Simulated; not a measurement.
**Collinear magnetic orders of CrTe**

Does CrTe prefer parallel or opposed moments?

Main program and level: unnamed code; PBEsol with U = 3.5 eV on Cr d; plane-wave spin-polarised DFT, collinear, default PAW files, self-consistent single point.

The experiments to compare with:

“Strong intrinsic room-temperature ferromagnetism in freestanding non-van der Waals ultrathin 2D crystals” (2021, pmc:8478980) reports for CrTe, NiAs-type hexagonal, by vibrating sample magnetometry (bulk CrTe grown from CrCl3 and Te, 2 K): moment (saturation moment per Cr, bulk) about 2.3 μB [saturation magnetization of bulk powder-grown sample converted to moment per Cr].

Most raw output is cut from this account.

## 1. The structure

Symmetry: P6_3/mmc, No. 194, hexagonal system. The conventional cell has a = 3.981 Å, b = 3.981 Å, c = 6.211 Å, α = 90.00°, β = 90.00°, γ = 120.00°. Nearest to Cr lie 6 Te at 2.77 Å and 2 Cr at 3.11 Å. Te has 6 Cr at 2.77 Å nearest. Farther neighbours and most contacts between anions are not listed.

## 2. Order 1, typed as ferro ++

A self-consistent run from these starting moments shows which magnetic state they lead to.

All moments start parallel, the simplest order.

The input, input.yaml:

```yaml
crystal:
  lattice:
    - [3.981, 0.0, 0.0]
    - [-1.9905, 3.4476471325, 0.0]
    - [0.0, 0.0, 6.211]
  atoms:
    - { symbol: Cr, position: [0.0, 0.0, 0.0], spin: 3.0 }
    - { symbol: Cr, position: [0.0, 0.0, 0.5], spin: 3.0 }
    - { symbol: Te, position: [0.3333333333, 0.6666666667, 0.25] }
    - { symbol: Te, position: [0.6666666667, 0.3333333333, 0.75] }
magnetization:
  spin_polarized: true
kpoints:
  mp_grid: { grid: [8, 8, 4] }
hamiltonian:
  xc: pbesol
  hubbard: { sites: [{ species: Cr, l: d, u_eff: 3.5 }] }
scf:
  occupations: { method: fermi_dirac, width: 0.05 }
checkpoint:
  write: ground.run
  compress: false
  write_wavefunctions: false
  write_every: 100000
```

Launch:

```bash
> dft run input.yaml --threads 4 --pin off --max-ram 8192MiB --backend cpu --events-out ev --progress --plain --runs-dir out
```

Wall time 3.8 s (4 threads of Arm Neoverse V2, shared host); peak memory 0.53 GiB.

Site moment by atom:

```
atom  site moment (μB)
 Cr1              3.86
 Cr2              3.86
 Te3             -0.21
 Te4             -0.21
```

The run ends ferromagnetic, with moments up to 3.86 μB.

## 3. Order 2, typed as antiferro q=(0,1/2,0) +−−+

Wavevectors q are in fractions of the reciprocal vectors of the first cell as typed.

Opposed moments come next; the k mesh has the same density, so that energies compare.

The shells start from the occupation matrices of the lowest run so far, in the hope that the orders share one orbital state.

The cell is doubled to 8 atoms to hold this order.

The input, input.yaml:

```yaml
crystal:
  lattice:
    - [3.981, 0.0, 0.0]
    - [-3.981, 6.895294265, 0.0]
    - [0.0, 0.0, 6.211]
  atoms:
    - { symbol: Cr, position: [0.0, 0.0, 0.0], spin: 3.0 }
    - { symbol: Cr, position: [0.0, 0.5, 0.0], spin: -3.0 }
    - { symbol: Cr, position: [0.0, 0.0, 0.5], spin: -3.0 }
    - { symbol: Cr, position: [0.0, 0.5, 0.5], spin: 3.0 }
    - { symbol: Te, position: [0.3333333333, 0.3333333334, 0.25] }
    - { symbol: Te, position: [0.3333333333, 0.8333333333, 0.25] }
    - { symbol: Te, position: [0.6666666667, 0.1666666666, 0.75] }
    - { symbol: Te, position: [0.6666666667, 0.6666666666, 0.75] }
magnetization:
  spin_polarized: true
kpoints:
  mp_grid: { grid: [8, 4, 4] }
hamiltonian:
  xc: pbesol
  hubbard:
    occupation_matrices:
      a0_more:
        matrix:
          - [0.9763, 0.0, 0.0, 0.0, 0.0]
          - [0.0, 0.8839, 0.0, 0.0, -0.0695]
          - [0.0, 0.0, 0.8839, -0.0695, 0.0]
          - [0.0, 0.0, -0.0695, 0.9322, 0.0]
          - [0.0, -0.0695, 0.0, 0.0, 0.9322]
      a0_less:
        matrix:
          - [0.0425, 0.0, 0.0, 0.0, 0.0]
          - [0.0, 0.0981, 0.0, 0.0, 0.0469]
          - [0.0, 0.0, 0.0981, 0.0469, 0.0]
          - [0.0, 0.0, 0.0469, 0.0663, 0.0]
          - [0.0, 0.0469, 0.0, 0.0, 0.0663]
      a1_more:
        matrix:
          - [0.9763, 0.0, 0.0, 0.0, 0.0]
          - [0.0, 0.8839, 0.0, 0.0, 0.0695]
          - [0.0, 0.0, 0.8839, 0.0695, 0.0]
          - [0.0, 0.0, 0.0695, 0.9322, 0.0]
          - [0.0, 0.0695, 0.0, 0.0, 0.9322]
      a1_less:
        matrix:
          - [0.0425, 0.0, 0.0, 0.0, 0.0]
          - [0.0, 0.0981, 0.0, 0.0, -0.0469]
          - [0.0, 0.0, 0.0981, -0.0469, 0.0]
          - [0.0, 0.0, -0.0469, 0.0663, 0.0]
          - [0.0, -0.0469, 0.0, 0.0, 0.0663]
    sites:
      - { site: 0, l: d, u_eff: 3.5, starting_ns: [{ spin: up, occupation_matrix: a0_more }, { spin: down, occupation_matrix: a0_less }] }
      - { site: 1, l: d, u_eff: 3.5, starting_ns: [{ spin: up, occupation_matrix: a0_less }, { spin: down, occupation_matrix: a0_more }] }
      - { site: 2, l: d, u_eff: 3.5, starting_ns: [{ spin: up, occupation_matrix: a1_less }, { spin: down, occupation_matrix: a1_more }] }
      - { site: 3, l: d, u_eff: 3.5, starting_ns: [{ spin: up, occupation_matrix: a1_more }, { spin: down, occupation_matrix: a1_less }] }
scf:
  occupations: { method: fermi_dirac, width: 0.05 }
  lower_state_search: "off"
checkpoint:
  write: ground.run
  compress: false
  write_wavefunctions: false
  write_every: 100000
```

Elapsed: 11 s, on 4 threads; peak memory 1.3 GiB.

Site moment by atom:

```
atom  site moment (μB)
 Cr1              3.81
 Cr2             -3.81
 Cr3             -3.81
 Cr4              3.81
 Te5              0.00
 Te6              0.00
 Te7              0.00
 Te8              0.00
```

The run ends antiferromagnetic, with moments up to 3.81 μB, 69.2 meV an atom above the first run in free energy.

## 4. Run 3 (antiferro +−)

The shells start from the occupation matrices of the lowest run so far, in the hope that the orders share one orbital state.

The input, input.yaml:

```yaml
crystal:
  lattice:
    - [3.981, 0.0, 0.0]
    - [-1.9905, 3.4476471325, 0.0]
    - [0.0, 0.0, 6.211]
  atoms:
    - { symbol: Cr, position: [0.0, 0.0, 0.0], spin: 3.0 }
    - { symbol: Cr, position: [0.0, 0.0, 0.5], spin: -3.0 }
    - { symbol: Te, position: [0.3333333333, 0.6666666667, 0.25] }
    - { symbol: Te, position: [0.6666666667, 0.3333333333, 0.75] }
magnetization:
  spin_polarized: true
kpoints:
  mp_grid: { grid: [8, 8, 4] }
hamiltonian:
  xc: pbesol
  hubbard:
    occupation_matrices:
      a0_more:
        matrix:
          - [0.9763, 0.0, 0.0, 0.0, 0.0]
          - [0.0, 0.8839, 0.0, 0.0, -0.0695]
          - [0.0, 0.0, 0.8839, -0.0695, 0.0]
          - [0.0, 0.0, -0.0695, 0.9322, 0.0]
          - [0.0, -0.0695, 0.0, 0.0, 0.9322]
      a0_less:
        matrix:
          - [0.0425, 0.0, 0.0, 0.0, 0.0]
          - [0.0, 0.0981, 0.0, 0.0, 0.0469]
          - [0.0, 0.0, 0.0981, 0.0469, 0.0]
          - [0.0, 0.0, 0.0469, 0.0663, 0.0]
          - [0.0, 0.0469, 0.0, 0.0, 0.0663]
      a1_more:
        matrix:
          - [0.9763, 0.0, 0.0, 0.0, 0.0]
          - [0.0, 0.8839, 0.0, 0.0, 0.0695]
          - [0.0, 0.0, 0.8839, 0.0695, 0.0]
          - [0.0, 0.0, 0.0695, 0.9322, 0.0]
          - [0.0, 0.0695, 0.0, 0.0, 0.9322]
      a1_less:
        matrix:
          - [0.0425, 0.0, 0.0, 0.0, 0.0]
          - [0.0, 0.0981, 0.0, 0.0, -0.0469]
          - [0.0, 0.0, 0.0981, -0.0469, 0.0]
          - [0.0, 0.0, -0.0469, 0.0663, 0.0]
          - [0.0, -0.0469, 0.0, 0.0, 0.0663]
    sites:
      - { site: 0, l: d, u_eff: 3.5, starting_ns: [{ spin: up, occupation_matrix: a0_more }, { spin: down, occupation_matrix: a0_less }] }
      - { site: 1, l: d, u_eff: 3.5, starting_ns: [{ spin: up, occupation_matrix: a1_less }, { spin: down, occupation_matrix: a1_more }] }
scf:
  occupations: { method: fermi_dirac, width: 0.05 }
  lower_state_search: "off"
checkpoint:
  write: ground.run
  compress: false
  write_wavefunctions: false
  write_every: 100000
```

Wall time 4.2 s (4 threads); peak memory 0.55 GiB.

Site moment by atom:

```
atom  site moment (μB)
 Cr1              3.81
 Cr2             -3.81
 Te3              0.00
 Te4              0.00
```

The run ends antiferromagnetic, with moments up to 3.81 μB, 141 meV an atom above the first run in free energy.

## 5. Run 4 (antiferro q=(0,1/2,1/2) +−+−)

The shells start from the occupation matrices of the lowest run so far, in the hope that the orders share one orbital state.

This order needs a doubled cell of 8 atoms.

Edit input.yaml of step 4 so:

```diff
@@ -3,9 +3,13 @@
     - [3.981, 0.0, 0.0]
-    - [-1.9905, 3.4476471325, 0.0]
-    - [0.0, 0.0, 6.211]
+    - [-3.981, 6.895294265, 0.0]
+    - [-1.9905, 3.4476471325, 6.211]
   atoms:
     - { symbol: Cr, position: [0.0, 0.0, 0.0], spin: 3.0 }
-    - { symbol: Cr, position: [0.0, 0.0, 0.5], spin: -3.0 }
-    - { symbol: Te, position: [0.3333333333, 0.6666666667, 0.25] }
-    - { symbol: Te, position: [0.6666666667, 0.3333333333, 0.75] }
+    - { symbol: Cr, position: [0.0, 0.5, 0.0], spin: -3.0 }
+    - { symbol: Cr, position: [0.0, 0.75, 0.5], spin: 3.0 }
+    - { symbol: Cr, position: [0.0, 0.25, 0.5], spin: -3.0 }
+    - { symbol: Te, position: [0.3333333333, 0.2083333333, 0.25] }
+    - { symbol: Te, position: [0.3333333333, 0.7083333333, 0.25] }
+    - { symbol: Te, position: [0.6666666667, 0.7916666666, 0.75] }
+    - { symbol: Te, position: [0.6666666667, 0.2916666666, 0.75] }
 magnetization:
@@ -13,3 +17,3 @@
 kpoints:
-  mp_grid: { grid: [8, 8, 4] }
+  mp_grid: { grid: [8, 4, 8] }
 hamiltonian:
@@ -48,3 +52,5 @@
       - { site: 0, l: d, u_eff: 3.5, starting_ns: [{ spin: up, occupation_matrix: a0_more }, { spin: down, occupation_matrix: a0_less }] }
-      - { site: 1, l: d, u_eff: 3.5, starting_ns: [{ spin: up, occupation_matrix: a1_less }, { spin: down, occupation_matrix: a1_more }] }
+      - { site: 1, l: d, u_eff: 3.5, starting_ns: [{ spin: up, occupation_matrix: a0_less }, { spin: down, occupation_matrix: a0_more }] }
+      - { site: 2, l: d, u_eff: 3.5, starting_ns: [{ spin: up, occupation_matrix: a1_more }, { spin: down, occupation_matrix: a1_less }] }
+      - { site: 3, l: d, u_eff: 3.5, starting_ns: [{ spin: up, occupation_matrix: a1_less }, { spin: down, occupation_matrix: a1_more }] }
 scf:
```

Elapsed: 20 s, on 4 threads; peak memory 1.3 GiB.

The run ends antiferromagnetic, with moments up to 3.80 μB, 74.3 meV an atom above the first run in free energy.

## 6. Start 5: antiferro q=(0,0,1/2) +−+−

To compare like with like, the orbital state of the lowest run so far is carried over.

The cell is doubled to 8 atoms to hold this order.

This run holds the same structure in another cell (b 7.962 → 3.981 Å, c 7.377 → 12.422 Å, α 57.3 → 90.0°, β 105.7 → 90.0°).

input.yaml, the sections that differ from step 5:

```yaml
crystal:
  lattice:
    - [3.981, 0.0, 0.0]
    - [-1.9905, 3.4476471325, 0.0]
    - [0.0, 0.0, 12.422]
  atoms:
    - { symbol: Cr, position: [0.0, 0.0, 0.0], spin: 3.0 }
    - { symbol: Cr, position: [0.0, 0.0, 0.5], spin: -3.0 }
    - { symbol: Cr, position: [0.0, 0.0, 0.25], spin: 3.0 }
    - { symbol: Cr, position: [0.0, 0.0, 0.75], spin: -3.0 }
    - { symbol: Te, position: [0.3333333333, 0.6666666667, 0.125] }
    - { symbol: Te, position: [0.3333333333, 0.6666666667, 0.625] }
    - { symbol: Te, position: [0.6666666667, 0.3333333333, 0.375] }
    - { symbol: Te, position: [0.6666666667, 0.3333333333, 0.875] }
kpoints:
  mp_grid: { grid: [8, 8, 2] }
# magnetization, hamiltonian, scf, checkpoint: as in step 5
```

Wall time 8 s (4 threads); peak memory 0.81 GiB.

The run ends antiferromagnetic, with moments up to 3.83 μB, 67.0 meV an atom above the first run in free energy.

## 7. Start 6: antiferro q=(0,1/2,0) +−+−

The shells start from the occupation matrices of the lowest run so far, in the hope that the orders share one orbital state.

The cell is doubled to 8 atoms to hold this order.

input.yaml, the sections that differ from step 6:

```yaml
crystal:
  lattice:
    - [3.981, 0.0, 0.0]
    - [-3.981, 6.895294265, 0.0]
    - [0.0, 0.0, 6.211]
  atoms:
    - { symbol: Cr, position: [0.0, 0.0, 0.0], spin: 3.0 }
    - { symbol: Cr, position: [0.0, 0.5, 0.0], spin: -3.0 }
    - { symbol: Cr, position: [0.0, 0.0, 0.5], spin: 3.0 }
    - { symbol: Cr, position: [0.0, 0.5, 0.5], spin: -3.0 }
    - { symbol: Te, position: [0.3333333333, 0.3333333334, 0.25] }
    - { symbol: Te, position: [0.3333333333, 0.8333333333, 0.25] }
    - { symbol: Te, position: [0.6666666667, 0.1666666666, 0.75] }
    - { symbol: Te, position: [0.6666666667, 0.6666666666, 0.75] }
kpoints:
  mp_grid: { grid: [8, 4, 4] }
# magnetization, hamiltonian, scf, checkpoint: as in step 6
```

Elapsed: 18 s, on 4 threads; peak memory 1.3 GiB; 69 s of CPU time.

The run ends antiferromagnetic, with moments up to 3.80 μB, 101 meV an atom above the first run in free energy.

## 8. Ranking

Lowest of the starts tried; no proof of the ground state. Ranking, by row:

```
                 typed order        final state  order kept  energy over the lowest (meV an atom)  energy (meV a magnetic atom)  largest moment (μB)  net moment (μB a cell)  atoms
                    ferro ++      ferromagnetic         yes                                     0                             0                 3.86                       8      4
  antiferro q=(0,0,1/2) +-+-  antiferromagnetic         yes                                 66.97                         133.9                3.834                       0      8
  antiferro q=(0,1/2,0) +--+  antiferromagnetic         yes                                 69.19                         138.4                 3.81                       0      8
antiferro q=(0,1/2,1/2) +-+-  antiferromagnetic         yes                                 74.29                         148.6                3.804                       0      8
  antiferro q=(0,1/2,0) +-+-  antiferromagnetic         yes                                   101                           202                3.804                       0      8
                antiferro +-  antiferromagnetic         yes                                 141.2                         282.3                3.808                       0      4
```

## 9. Check by the couplings

Couplings from a run on the lowest state (constrained moments), for some of the shells:

```
 pair  distance (Å)  mean J (meV)  range within the shell (meV)
Cr–Cr          3.11         -13.0                             0
Cr–Cr          3.98          3.06                             0
Cr–Cr          5.05          5.90                             0
Cr–Cr          6.21          1.16                             0
Cr–Cr          6.90        0.0949                             0
Cr–Cr          7.38         0.899                             0
Cr–Cr          7.56         0.510                             0
Cr–Cr          7.96         0.257                             0
Cr–Cr          9.28         0.884                           1.5
```

With E = −Σ J e·e over ordered pairs, summed pair by pair out to 11.59 Å, the orders cost (meV a magnetic atom):

```
                 typed order  self-consistent  from the couplings
                    ferro ++              0.0                 0.0
  antiferro q=(0,0,1/2) +-+-            133.9               108.5
  antiferro q=(0,1/2,0) +--+            138.4                61.3
antiferro q=(0,1/2,1/2) +-+-            148.6               105.2
  antiferro q=(0,1/2,0) +-+-            202.0               159.0
                antiferro +-            282.3               112.9
```

## 10. Summary of results

```yaml
lowest_state_found: ferromagnetic (typed ferro ++)
largest_site_moment_in_that_state: 3.86 μB
net_moment_a_cell_in_that_state: 8 μB
next_state: antiferromagnetic, 134 meV a magnetic atom higher
```

In words: Of the runs that finished, the ferromagnetic state from the start «ferro ++» lies lowest, with moments up to 3.86 μB, 134 meV a magnetic atom below the next, an antiferromagnetic state. The moments on Cr change by no more than 2 % between the orders, so they keep their size. The couplings rank the orders otherwise than the self-consistent runs; why was not tested.

What this leaves open: The k meshes of the cells are not all equivalent, which blurs small differences. Only free energies at a smearing of 0.05 eV are compared; with states at the Fermi level the differences shift at zero width. Only the starts of this study were tried, which is no proof of the ground state: further patterns and wavevectors are not in the ranking. Computed site moments are spin alone, and a bulk measurement is set against the net moment of the parallel state; measured ones hold the orbital part as well. The cell is a database entry; whether it is the phase that this substance takes at low temperature was not checked, so the results belong to this structure alone. This state has no gap, for one spin at least. Whether the real crystal is a metal was not checked: correlation or a distortion that this level or cell lacks can open a gap in such compounds, and a U can create order in a metal.

Comparison with the measured values:

| quantity | measured | PBEsol with U = 3.5 eV on Cr d |
| --- | --- | --- |
| moment (net of the parallel state, a Cr) (μB) | 2.3 | 4.00 (+73.9 %) |

Measured values from pmc:8478980 (2021).

Verdict: The moment is off by +73.9 %. No cell relaxation is part of this session.

[Logs and program files are shortened in this print: banners, set-up blocks, solver, clock and traceback lines can be left out without a mark of their own.]

[Logs are printed without paths, hosts, clocks, repeated set-up lines and the standing remarks that a program may print on its own settings, such as how far it seeks lower states.]

[Hosts, paths, dates, database ids (printed as entryN), source tags and the programs' standing remarks are cut or masked in the printed files.]

[Where a cell is said to come from a database of computed structures, the database is the Materials Project.]
